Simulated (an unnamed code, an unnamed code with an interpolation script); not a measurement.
# Settings in Wannier-interpolated G0W0: SnS (Pnma), part 2 of 2

How do the Wannier model and the GW settings move the interpolated bands of SnS (Pnma)?

unnamed code; maximally localised Wannier functions, PBE, plane waves, PAW; PAW set soft_1. Known limits of the many-body steps: not at the basis limit; no spin-orbit coupling; coarse k mesh.

So far. Step 3 (Wannier model on 2×4×4): Near the gap the model misses directly solved bands by 22.0 meV r.m.s. and by 188 meV at most in the window tested. This tests the starting bands, not the corrections carried with them.

## 5. G0W0: 2×4×4 mesh, 727 empty bands, screening to 140 eV, PAW set soft_1 files

G0W0 replaces the xc potential by the self-energy, built once from these orbitals. Only a window of levels is corrected, while the sums run over the empty bands that the input names.

This step: G0W0 on PBE, plane waves, PAW; PAW set soft_1.

Input file input.yaml:

```yaml
crystal:
  lattice:
    - [11.2, 0.0, 0.0]
    - [0.0, 3.987, 0.0]
    - [0.0, 0.0, 4.334]
  atoms:
    - { symbol: Sn, position: [0.1194, 0.25, 0.1198] }
    - { symbol: Sn, position: [0.3806, 0.75, 0.6198] }
    - { symbol: Sn, position: [0.6194, 0.25, 0.3802] }
    - { symbol: Sn, position: [0.8806, 0.75, 0.8802] }
    - { symbol: S, position: [0.8508, 0.25, 0.4793] }
    - { symbol: S, position: [0.6492, 0.75, 0.9793] }
    - { symbol: S, position: [0.3508, 0.25, 0.0207] }
    - { symbol: S, position: [0.1492, 0.75, 0.5207] }
kpoints:
  mp_grid: { grid: [2, 4, 4] }
hamiltonian:
  xc: pbe
  pseudopotentials: { kind: paw, paw: { folder: soft_1 } }
scf:
  occupations: { method: fixed }
gw:
  n_empty_bands: 727
  ecut_chi: 140.0
  qp_bands: [v16, c10]
  screening: { model: contour_deformation }
```

On the command line:

```
$ dft run input.yaml --threads 3 --pin off --max-ram 92160MiB --backend cuda --events-out ev --progress --plain --runs-dir out --devices 1 --max-vram 13GiB
```

Numbers of over 12 decimals in the logs are rounded to 6 here.

Log:

```text
GPUs: using 1 of 1 available (devices: 1).
[...]
GPU FFT provider: cuFFT
GPU libraries: cuBLAS 13.8.2, cuFFT 12.4.0, cuSOLVER 12.3.4
Crystal: 8 atoms, lattice volume = 193.532 Å³
Basis set: ecut = 420 eV, 3783 PW (Γ)
Bands: 48, of which v1, the nominal top of the filled ones, is band 40 counted from 1 (39 counted from 0)
Symmetry: 8 space group operations
[...]
k-points: 18 of 32
[...]
0    32      4.8585   -16.4633     2.8799   -13.0953  0.6934     4.3658     4.3704  root
[...]
17    47     12.8339    -8.9389    -4.8258   -13.8408  0.7224    12.9101    12.9099  root
    17    48     12.8339    -8.9389    -4.8258   -13.8408  0.7224    12.9101    12.9099  root
    17    49     14.8244    -8.8652    -5.6071   -14.5767  0.7093    14.9292    14.9289  root
    17    50     14.8244    -8.8652    -5.6071   -14.5767  0.7093    14.9292    14.9289  root
[key lines of the parts left out:]
SCF converged after 8 iterations
Free energy (F): -27709.007196 eV
Fermi energy:    8.266154 eV
```

Wall time 1.9 min (1 × NVIDIA H100 80GB HBM3 (shared by 6 runs) with 3 threads of AMD EPYC 7R13 (Zen 3), shared host); peak memory 2.5 GiB.

The G0W0 gap on the mesh is 1.321 eV.

## 6. G0W0: 2×4×4 mesh, 338 empty bands, screening to 84 eV, PAW set soft_1 files

input.yaml, as its differences from that of step 5:

```diff
@@ -22,4 +22,4 @@
 gw:
-  n_empty_bands: 727
-  ecut_chi: 140.0
+  n_empty_bands: 338
+  ecut_chi: 84
   qp_bands: [v16, c10]
```

Log:

```text
GPUs: using 1 of 1 available (devices: 1).
[...]
GPU FFT provider: cuFFT
GPU libraries: cuBLAS 13.8.2, cuFFT 12.4.0, cuSOLVER 12.3.4
Crystal: 8 atoms, lattice volume = 193.532 Å³
Basis set: ecut = 420 eV, 3783 PW (Γ)
Bands: 48, of which v1, the nominal top of the filled ones, is band 40 counted from 1 (39 counted from 0)
Symmetry: 8 space group operations
[...]
k-points: 18 of 32
[...]
0    32      4.8585   -16.4633     3.0430   -13.0953  0.6958     4.5313     4.5335  root
[...]
17    47     12.8339    -8.9389    -4.6115   -13.8408  0.7229    13.1260    13.1242  root
    17    48     12.8339    -8.9389    -4.6115   -13.8408  0.7229    13.1260    13.1242  root
    17    49     14.8244    -8.8652    -5.3697   -14.5767  0.7120    15.1688    15.1663  root
    17    50     14.8244    -8.8652    -5.3697   -14.5767  0.7120    15.1688    15.1663  root
[key lines of the parts left out:]
SCF converged after 8 iterations
Free energy (F): -27709.007196 eV
Fermi energy:    8.266154 eV
```

The job ended after 41 s (1 × NVIDIA H100 80GB HBM3 (shared by 6 runs) with 3 threads; peak memory 1.7 GiB).

The G0W0 gap on the mesh is 1.240 eV.

## 7. G0W0: 2×4×4 mesh, 727 empty bands, screening to 140 eV, plasmon pole, PAW set soft_1 files

input.yaml, as its differences from that of step 6:

```diff
@@ -22,5 +22,5 @@
 gw:
-  n_empty_bands: 338
-  ecut_chi: 84
+  n_empty_bands: 727
+  ecut_chi: 140.0
   qp_bands: [v16, c10]
-  screening: { model: contour_deformation }
+  screening: { model: godby_needs }
```

Log:

```text
GPUs: using 1 of 1 available (devices: 1).
[...]
GPU FFT provider: cuFFT
GPU libraries: cuBLAS 13.8.2, cuFFT 12.4.0, cuSOLVER 12.3.4
Crystal: 8 atoms, lattice volume = 193.532 Å³
Basis set: ecut = 420 eV, 3783 PW (Γ)
Bands: 48, of which v1, the nominal top of the filled ones, is band 40 counted from 1 (39 counted from 0)
Symmetry: 8 space group operations
[...]
k-points: 18 of 32
[...]
0    32      4.8585   -16.4633     2.7673   -13.0953  0.7501     4.2623     4.2578  root
[...]
17    47     12.8339    -8.9389    -4.7336   -13.8408  0.7719    13.0020    13.0021  root
    17    48     12.8339    -8.9389    -4.7336   -13.8408  0.7719    13.0020    13.0021  root
    17    49     14.8244    -8.8652    -5.4630   -14.5767  0.7578    15.0720    15.0730  root
    17    50     14.8244    -8.8652    -5.4630   -14.5767  0.7578    15.0720    15.0730  root
[key lines of the parts left out:]
SCF converged after 8 iterations
Free energy (F): -27709.007196 eV
Fermi energy:    8.266154 eV
```

Wall time 5.2 min (1 × NVIDIA H100 80GB HBM3 (shared by 6 runs) with 3 threads); peak memory 4.8 GiB; 12 min of CPU time.

The G0W0 gap on the mesh is 1.280 eV.

## 8. Interpolated results

Times are wall times on 1 × NVIDIA H100 80GB HBM3 (shared by 6 runs) with 3 threads of AMD EPYC 7R13 (Zen 3), shared host, good to a factor of about two.

```tsv
GW mesh	empty bands	cutoff (eV)	frequency	gap on mesh (eV)	gap over zone (eV)	direct gap (eV)	valence width (eV)	GW time
2×4×4	727	140	contour deformation	1.321	0.956	1.156	8.331	1.9 min
2×4×4	338	84	contour deformation	1.240	0.919	1.104	8.419	41 s
2×4×4	727	140	plasmon pole	1.280	0.929	1.120	8.538	5.2 min
```

## 9. Outcome

| Quantity | Value |
| --- | --- |
| 2×4×4 mesh, 727 empty bands, screening to 140 eV, PAW set soft_1 files | 0.96 eV |
| 2×4×4 mesh, 338 empty bands, screening to 84 eV, PAW set soft_1 files | 0.92 eV |
| 2×4×4 mesh, 727 empty bands, screening to 140 eV, plasmon pole, PAW set soft_1 files | 0.93 eV |

What this shows: The largest change, −0.04 eV in the gap over the zone, comes with 2×4×4 mesh, 338 empty bands, screening to 84 eV, PAW set soft_1 files. The first run is a reference, not a converged one, and where a row moves several settings no single cause can be named. Coarser Wannier mesh (2×4×4): the miss near the gap goes from 2 (the model on 4×8×8) to 22 meV and the total spread from 73.6 to 64.7 Å². With 2×4×4 mesh, 338 empty bands, screening to 84 eV, PAW set soft_1 files the gap over the zone moves by −0.04 eV and that on the mesh by −0.08 eV. With 2×4×4 mesh, 727 empty bands, screening to 140 eV, plasmon pole, PAW set soft_1 files the gap over the zone moves by −0.03 eV and that on the mesh by −0.04 eV. Gaps over the zone and on the mesh differ where an edge lies off the mesh, or where a GW run starts from another density: the starting gap over the zone is 0.761 eV, on the GW meshes it is 0.990 eV. The 2×4×4 mesh is coarse for this cell (its supercell is 16 Å along the shortest edge). The RPA ε∞ on it, from the PBE start, is 12.50, 13.14 and 17.35; such meshes misread the long-range screening, most where the gap is narrow. The many-body steps are scalar-relativistic: spin-orbit coupling is not in them.

[Paths, hosts, dates, memory and timing lines, banners, echoed tables and standing remarks are left out of the program output.]

[Logs are printed without paths, hosts, clocks, repeated set-up lines and the standing remarks that a program may print on its own settings, such as how far it seeks lower states.]

[Runs of the session that timed out or met a known fault of the program may be left out.]

[Hosts, paths, dates, database ids (printed as entryN), source tags and the programs' standing remarks are cut or masked in the printed files.]
